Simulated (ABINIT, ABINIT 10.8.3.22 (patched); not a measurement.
# Completion of the band sum in GW: MgO (Fm-3m)

Wanted: gap and time of MgO (Fm-3m) with truncated and completed band sums.

Method: PBE and many-body steps on it, plane waves, in ABINIT 10.8.3.22 (patched build).

### Step 1. Starting point

The structure is cubic, space group Fm-3m (No. 225). Conventional cell: a = 4.194 Å, b = 4.194 Å, c = 4.194 Å, α = 90.00°, β = 90.00°, γ = 90.00°. Nearest to Mg lie 6 O at 2.10 Å. Nearest to O lie 6 Mg at 2.10 Å. Farther neighbours and most contacts between anions are not listed.

Structure file:

```cif
data_structure
_symmetry_space_group_name_H-M 'Fm-3m'
_symmetry_Int_Tables_number 225
_cell_length_a 4.1940
_cell_length_b 4.1940
_cell_length_c 4.1940
_cell_angle_alpha 90.000
_cell_angle_beta 90.000
_cell_angle_gamma 90.000
_cell_volume 73.77
loop_
_atom_site_label
_atom_site_type_symbol
_atom_site_symmetry_multiplicity
_atom_site_Wyckoff_symbol
_atom_site_fract_x
_atom_site_fract_y
_atom_site_fract_z
_atom_site_occupancy
Mg1 Mg 4 a 0.00000 0.00000 0.00000 1
O1 O 4 b 0.50000 0.00000 0.00000 1
```

The cell and positions are those that the Materials Project relaxed with its own functionals (PBE, PBE+U or r2SCAN), kept fixed.

### Step 2. Empty states on the mesh, 4×4×4 mesh, 37 bands

This step: ABINIT 10.8.3.22 (patched build); DFT, PBE, plane waves, norm-conserving pseudopotentials.

The sums over transitions need many empty states on a uniform mesh; this step solves for them.

The input, run.abi:

```
acell 3*1.0 Angstrom
rprim 
  -0.000000000000 2.097001392700 2.097001392700
  2.097001392700 0.000000000000 2.097001392700
  2.097001392700 2.097001392700 0.000000000000
ntypat 2
znucl 12 8
natom 2
typat 1 2
xred 
  0.000000000000 0.000000000000 0.000000000000
  0.500000000000 0.500000000000 0.500000000000
pp_dirpath "pseudos"
pseudos "Mg.upf, O.upf"
ecut 38
ngkpt 4 4 4
nshiftk 1
shiftk 0 0 0
kptopt 1
chksymbreak 0
iscf -2
irdden 1
istwfk *1
nband 37
nbdbuf 4
tolwfr 1e-09
nstep 60
prtvol 0
indata_prefix "in"
outdata_prefix "out"
tmpdata_prefix "tmp"
```

Launch:

```
abinit run.abi > log
```

Numbers of over 12 decimals in the logs are rounded to 6 here.

What it wrote:

```text
.Version 10.8.3.22 of ABINIT. v10.8.2 released Aug 2026.

 Symmetries : space group Fm -3 m (#225); Bravais cF (face-center cubic)
[... echo of the input left out ...]
== DATASET  1 ==================================================================
-   mpi_nproc: 1, omp_nthreads: -1 (-1 if OMP is not activated)

--- !DatasetInfo
iteration_state: {dtset: 1, }
dimensions: {natom: 2, nkpt: 8, mband: 37, nsppol: 1, nspinor: 1, nspden: 1, mpw: 1411, }
cutoff_energies: {ecut:  38.0, pawecutdg:  -1.0, }
[...]
1.08114    1.08114    1.59906    1.59906    1.59906    1.62719    2.05588    2.05588
   2.05588    2.25286    2.25286    2.28687    2.28687    2.28687    2.43490    2.62740
   2.62740    2.86865    2.86878    2.86890    2.91451
 prteigrs : prtvol=0 or 1, do not print more k-points.

== END DATASET(S) ==============================================================
================================================================================

 -outvars: echo values of variables after computation  --------
            nband          37
             nkpt           8
          spgroup         225
 [... the other variables as echoed above ...]

 Calculation completed.
```

Elapsed: 5.1 s, on 1 MPI rank of Intel Xeon Platinum 8375C at 2.90GHz (Ice Lake), shared host; peak memory 0.06 GiB.

This step gave:

* gap: 4.895 eV
* k of the valence top: 0, 0, 0
* k of the conduction bottom: 0, 0, 0
* least direct gap: 4.895 eV
* k points computed: 8
* lowest point of the top converged band, above the valence top: 60.2574 eV

On this mesh the gap is 4.895 eV.

The density comes from a self-consistent run that is not shown.

### Step 3. Screening, 4×4×4 mesh, 33 bands, screening to 152.4 eV

The RPA dielectric matrix is built and inverted for each q.

This step: RPA screening on PBE, plane waves, norm-conserving pseudopotentials.

Edit run.abi of step 2 so:

```diff
@@ -20,10 +20,11 @@
 chksymbreak 0
-iscf -2
-irdden 1
 istwfk *1
-nband 37
-nbdbuf 4
-tolwfr 1e-09
-nstep 60
-prtvol 0
+occopt 1
+irdwfk 1
+optdriver 3
+nband 33
+ecuteps 5.6
+inclvkb 2
+awtr 1
+symchi 1
 indata_prefix "in"
```

Launch:

```
abinit run.abi > log
```

What it wrote:

```text
.Version 10.8.3.22 of ABINIT. v10.8.2 released Aug 2026.

 Symmetries : space group Fm -3 m (#225); Bravais cF (face-center cubic)
[... echo of the input left out ...]
== DATASET  1 ==================================================================
-   mpi_nproc: 1, omp_nthreads: -1 (-1 if OMP is not activated)

--- !DatasetInfo
iteration_state: {dtset: 1, }
dimensions: {natom: 2, nkpt: 8, mband: 33, nsppol: 1, nspinor: 1, nspden: 1, mpw: 1411, }
cutoff_energies: {ecut:  38.0, pawecutdg:  -1.0, }
electrons: {nelect:   1.60000000E+01, charge:   0.00000000E+00, occopt:   1.00000000E+00, tsmear:   1.00000000E-02, }

 SCREENING: Calculation of the susceptibility and dielectric matrices

 Based on a program developped by R.W. Godby, V. Olevano, G. Onida, and L. Reining.
 Incorporated in ABINIT by V. Olevano, G.-M. Rignanese, and M. Torrent.
.Using double precision arithmetic ; gwpc =  8

[... cell and pseudopotentials left out ...]
--------------------------------------------------------------------------------

 ==== K-mesh for the wavefunctions ====
 Number of points in the irreducible wedge :     8
[... list of points left out ...]
 Together with 48 symmetry operations and time-reversal symmetry
 yields    64 points in the full Brillouin Zone.

 ==== Q-mesh for the screening function ====
 Number of points in the irreducible wedge :     8
[... list of points left out ...]
 Together with 48 symmetry operations and time-reversal symmetry
 yields    64 points in the full Brillouin Zone.

 setmesh: FFT mesh size selected  =    24x   24x   24
          total number of points  =        13824

 vcoul_init : cutoff-mode = AUXILIARY_FUNCTION
 q-points for optical limit:   1
     1)      0.000010    0.000020    0.000030

- screening: taking advantage of time-reversal symmetry
- Maximum band index for partially occupied states nbvw = 8
- Remaining bands to be divided among processors   nbcw = 25
- Number of bands treated by each node ~25

 Number of electrons calculated from density =   16.0000; Expected =   16.0000
 average of density, n =  0.128557
 r_s =    1.2291
 omega_plasma =   34.5863 [eV]

 calculating chi0 at frequencies [eV] :
  1    0.000000E+00    0.000000E+00
  2    0.000000E+00    3.458631E+01

--------------------------------------------------------------------------------
  q-point number  1        q = ( 0.000000, 0.000000, 0.000000) [r.l.u.]
--------------------------------------------------------------------------------
[... chi0 elements left out ...]
 For q-point:  0.000010 0.000020 0.000030
  dielectric constant =   3.1896
  dielectric constant without local fields =   3.3956

  Average fulfillment of the sum rule on Im[epsilon] for q-point    1 :     36.86  [%]
[... wings left out ...]
  q-point number  2        q = ( 0.250000, 0.000000, 0.000000) [r.l.u.]
--------------------------------------------------------------------------------
[... chi0 elements left out ...]
  Average fulfillment of the sum rule on Im[epsilon] for q-point    2 :     54.84  [%]

 [... 6 further q-points ...]
```

It took 6.4 s on 1 MPI rank; peak memory 0.12 GiB.

Numbers from this step:

```yaml
eps_infinity_with_local_fields_on_this_mesh_along_the_program_s_q_direction: 3.190
the_same_without_local_fields: 3.396
plasma_frequency: 34.59 eV
plane_waves_in_the_screening_matrix: 65
```

Local fields lower ε∞ by 6 %. On a Γ-centred mesh this coarse the value itself is usually too large, while a short band sum pulls it down.

### Step 4. 33 bands

The self-energy is evaluated for the states that the input lists, and the levels follow from it, in one-shot runs by the linearised quasiparticle equation.

This step: G0W0 on PBE, plane waves, norm-conserving pseudopotentials.

Edit run.abi of step 3 so:

```diff
@@ -23,8 +23,15 @@
 irdwfk 1
-optdriver 3
+optdriver 4
 nband 33
+gwcalctyp 0
+ecutsigx 38
+symsigma 1
+nkptgw 1
+kptgw 
+  0.0000000000 0.0000000000 0.0000000000
+bdgw 
+  6 12
 ecuteps 5.6
-inclvkb 2
-awtr 1
-symchi 1
+irdscr 1
+ppmodel 1
 indata_prefix "in"
```

Launch:

```
abinit run.abi > log
```

What it wrote:

```text
.Version 10.8.3.22 of ABINIT. v10.8.2 released Aug 2026.

 Symmetries : space group Fm -3 m (#225); Bravais cF (face-center cubic)
[... echo of the input left out ...]
== DATASET  1 ==================================================================
-   mpi_nproc: 1, omp_nthreads: -1 (-1 if OMP is not activated)

--- !DatasetInfo
iteration_state: {dtset: 1, }
dimensions: {natom: 2, nkpt: 8, mband: 33, nsppol: 1, nspinor: 1, nspden: 1, mpw: 1411, }
cutoff_energies: {ecut:  38.0, pawecutdg:  -1.0, }
electrons: {nelect:   1.60000000E+01, charge:   0.00000000E+00, occopt:   1.00000000E+00, tsmear:   1.00000000E-02, }

 SIGMA: Calculation of the GW corrections

 Based on a program developped by R.W. Godby, V. Olevano, G. Onida, and L. Reining.
 Incorporated in ABINIT by V. Olevano, G.-M. Rignanese, and M. Torrent.
.Using double precision arithmetic ; gwpc =  8

[... cell and pseudopotentials left out ...]
--------------------------------------------------------------------------------

 ==== K-mesh for the wavefunctions ====
 Number of points in the irreducible wedge :     8
[... list of points left out ...]
 Together with 48 symmetry operations and time-reversal symmetry
 yields    64 points in the full Brillouin Zone.

 ==== Q-mesh for screening function ====
 Number of points in the irreducible wedge :     8
[... list of points left out ...]
 Together with 48 symmetry operations and time-reversal symmetry
 yields    64 points in the full Brillouin Zone.

 vcoul_init : cutoff-mode = AUXILIARY_FUNCTION
 q-points for optical limit:   1
     1)      0.000010    0.000020    0.000030
 setmesh: FFT mesh size selected  =    32x   32x   32
          total number of points  =        32768

 Number of electrons calculated from density =   16.0000; Expected =   16.0000
 average of density, n =  0.128557
 r_s =    1.2291
 omega_plasma =   34.5863 [eV]

 === KS Band Gaps ===
  >>>> For spin  1
   Minimum direct gap =   4.8948 [eV], located at k-point      :   0.0000  0.0000  0.0000
   Fundamental gap    =   4.8948 [eV], Top of valence bands at :   0.0000  0.0000  0.0000
                                       Bottom of conduction at :   0.0000  0.0000  0.0000
 SIGMA fundamental parameters:
 PLASMON POLE MODEL  1
 number of plane-waves for SigmaX                 1411
 number of plane-waves for SigmaC and W             65
 number of plane-waves for wavefunctions          1411
 number of bands                                    33
 number of independent spin polarizations            1
 number of spinorial components                      1
 number of k-points in IBZ                           8
 number of q-points in IBZ                           8
 number of symmetry operations                      48
 number of k-points in BZ                           64
 number of q-points in BZ                           64
 number of frequencies for dSigma/dE                 9
 frequency step for dSigma/dE [eV]                0.25
 number of omega for Sigma on real axis              0
 max omega for Sigma on real axis  [eV]           0.00
 zcut for avoiding poles [eV]                     0.10

 EPSILON^-1 parameters (SCR file):
 dimension of the eps^-1 matrix on file             65
 dimension of the eps^-1 matrix used                65
 number of plane-waves for wavefunctions          1411
 number of bands                                    33
 number of q-points in IBZ                           8
 number of frequencies                               2
 number of real frequencies                          1
 number of imag frequencies                          1

 matrix elements of self-energy operator (all in [eV])

 Perturbative Calculation

--- !SelfEnergy_ee
iteration_state: {dtset: 1, }
kpoint     : [   0.000,    0.000,    0.000, ]
spin       : 1
KS_gap     :    4.895
QP_gap     :    7.007
Delta_QP_KS:    2.112
data: !SigmaeeData |
     Band     E0 <VxcDFT>   SigX SigC(E0)      Z dSigC/dE  Sig(E)    E-E0       E
        6   4.841 -20.158 -25.612   4.366   0.810  -0.234 -21.040  -0.882   3.958
        7   4.841 -20.158 -25.612   4.366   0.810  -0.234 -21.040  -0.882   3.958
        8   4.841 -20.158 -25.612   4.366   0.810  -0.234 -21.040  -0.882   3.958
        9   9.736 -13.556  -8.781  -3.340   0.857  -0.167 -12.326   1.230  10.966
       10  20.877  -9.636  -3.703  -4.227   0.869  -0.151  -8.153   1.484  22.361
       11  20.877  -9.636  -3.703  -4.227   0.869  -0.151  -8.153   1.484  22.361
       12  20.877  -9.636  -3.703  -4.227   0.869  -0.151  -8.153   1.484  22.361

== END DATASET(S) ==============================================================
================================================================================

 -outvars: echo values of variables after computation  --------
           etotal      0.0000000000E+00
            nband          33
             nkpt           8
          spgroup         225
 [... the other variables as echoed above ...]

 Calculation completed.
```

Wall time 2.1 s (1 MPI rank); peak memory 0.13 GiB.

This step gave:

- G0W0 gap on the points computed: 7.008 eV
- starting gap on the mesh: 4.895 eV
- k of the valence top: 0, 0, 0
- k of the conduction bottom: 0, 0, 0
- Z at the valence top: 0.81
- Z at the conduction bottom: 0.857
- least direct G0W0 gap on the computed points: 7.008 eV

The gap on the mesh goes from 4.89 eV to 7.01 eV, a correction of +2.11 eV.

### Step 5. Screening, 4×4×4 mesh, 16 bands, screening to 152.4 eV

This step: RPA screening on PBE, plane waves, norm-conserving pseudopotentials.

Edit run.abi of step 4 so:

```diff
@@ -23,15 +23,8 @@
 irdwfk 1
-optdriver 4
-nband 33
-gwcalctyp 0
-ecutsigx 38
-symsigma 1
-nkptgw 1
-kptgw 
-  0.0000000000 0.0000000000 0.0000000000
-bdgw 
-  6 12
+optdriver 3
+nband 16
 ecuteps 5.6
-irdscr 1
-ppmodel 1
+inclvkb 2
+awtr 1
+symchi 1
 indata_prefix "in"
```

Launch:

```
abinit run.abi > log
```

What it wrote:

```text
.Version 10.8.3.22 of ABINIT. v10.8.2 released Aug 2026.

 Symmetries : space group Fm -3 m (#225); Bravais cF (face-center cubic)
[... echo of the input left out ...]
== DATASET  1 ==================================================================
-   mpi_nproc: 1, omp_nthreads: -1 (-1 if OMP is not activated)

--- !DatasetInfo
iteration_state: {dtset: 1, }
dimensions: {natom: 2, nkpt: 8, mband: 16, nsppol: 1, nspinor: 1, nspden: 1, mpw: 1411, }
cutoff_energies: {ecut:  38.0, pawecutdg:  -1.0, }
electrons: {nelect:   1.60000000E+01, charge:   0.00000000E+00, occopt:   1.00000000E+00, tsmear:   1.00000000E-02, }

 SCREENING: Calculation of the susceptibility and dielectric matrices

 Based on a program developped by R.W. Godby, V. Olevano, G. Onida, and L. Reining.
 Incorporated in ABINIT by V. Olevano, G.-M. Rignanese, and M. Torrent.
.Using double precision arithmetic ; gwpc =  8

[... cell and pseudopotentials left out ...]
--------------------------------------------------------------------------------

 ==== K-mesh for the wavefunctions ====
 Number of points in the irreducible wedge :     8
[... list of points left out ...]
 Together with 48 symmetry operations and time-reversal symmetry
 yields    64 points in the full Brillouin Zone.

 ==== Q-mesh for the screening function ====
 Number of points in the irreducible wedge :     8
[... list of points left out ...]
 Together with 48 symmetry operations and time-reversal symmetry
 yields    64 points in the full Brillouin Zone.

 setmesh: FFT mesh size selected  =    24x   24x   24
          total number of points  =        13824

 vcoul_init : cutoff-mode = AUXILIARY_FUNCTION
 q-points for optical limit:   1
     1)      0.000010    0.000020    0.000030

- screening: taking advantage of time-reversal symmetry
- Maximum band index for partially occupied states nbvw = 8
- Remaining bands to be divided among processors   nbcw = 8
- Number of bands treated by each node ~8

 Number of electrons calculated from density =   16.0000; Expected =   16.0000
 average of density, n =  0.128557
 r_s =    1.2291
 omega_plasma =   34.5863 [eV]

 calculating chi0 at frequencies [eV] :
  1    0.000000E+00    0.000000E+00
  2    0.000000E+00    3.458631E+01

--------------------------------------------------------------------------------
  q-point number  1        q = ( 0.000000, 0.000000, 0.000000) [r.l.u.]
--------------------------------------------------------------------------------
[... chi0 elements left out ...]
 For q-point:  0.000010 0.000020 0.000030
  dielectric constant =   3.1323
  dielectric constant without local fields =   3.3008

  Average fulfillment of the sum rule on Im[epsilon] for q-point    1 :     11.18  [%]
[... wings left out ...]
  q-point number  2        q = ( 0.250000, 0.000000, 0.000000) [r.l.u.]
--------------------------------------------------------------------------------
[... chi0 elements left out ...]
  Average fulfillment of the sum rule on Im[epsilon] for q-point    2 :     30.65  [%]

 [... 6 further q-points ...]
```

It took 3 s on 1 MPI rank; peak memory 0.1 GiB.

This step gave:

| Quantity | Value |
| --- | --- |
| ε∞ with local fields, on this mesh, along the program's q direction | 3.132 |
| the same without local fields | 3.301 |
| plasma frequency | 34.59 eV |
| plane waves in the screening matrix | 65 |

[end of part 1 of 2]

[Paths, hosts, dates, memory and timing lines, banners, echoed tables and standing remarks are left out of the program output.]

[Logs are printed without paths, hosts, clocks, repeated set-up lines and the standing remarks that a program may print on its own settings, such as how far it seeks lower states.]

[Runs of the session that timed out or met a known fault of the program may be left out.]

[Hosts, paths, dates, database ids (printed as entryN), source tags and the programs' standing remarks are cut or masked in the printed files.]

[G0W0 gaps are taken among the corrected bands and points alone; a level outside them can change the order at an edge.]

[Where the unnamed code stands beside ABINIT at settings called matched, ABINIT's density can come from a denser mesh and the files from another edition; pairs whose starting gaps differed by over 0.03 eV were left out, so agreement reads better than it is.]
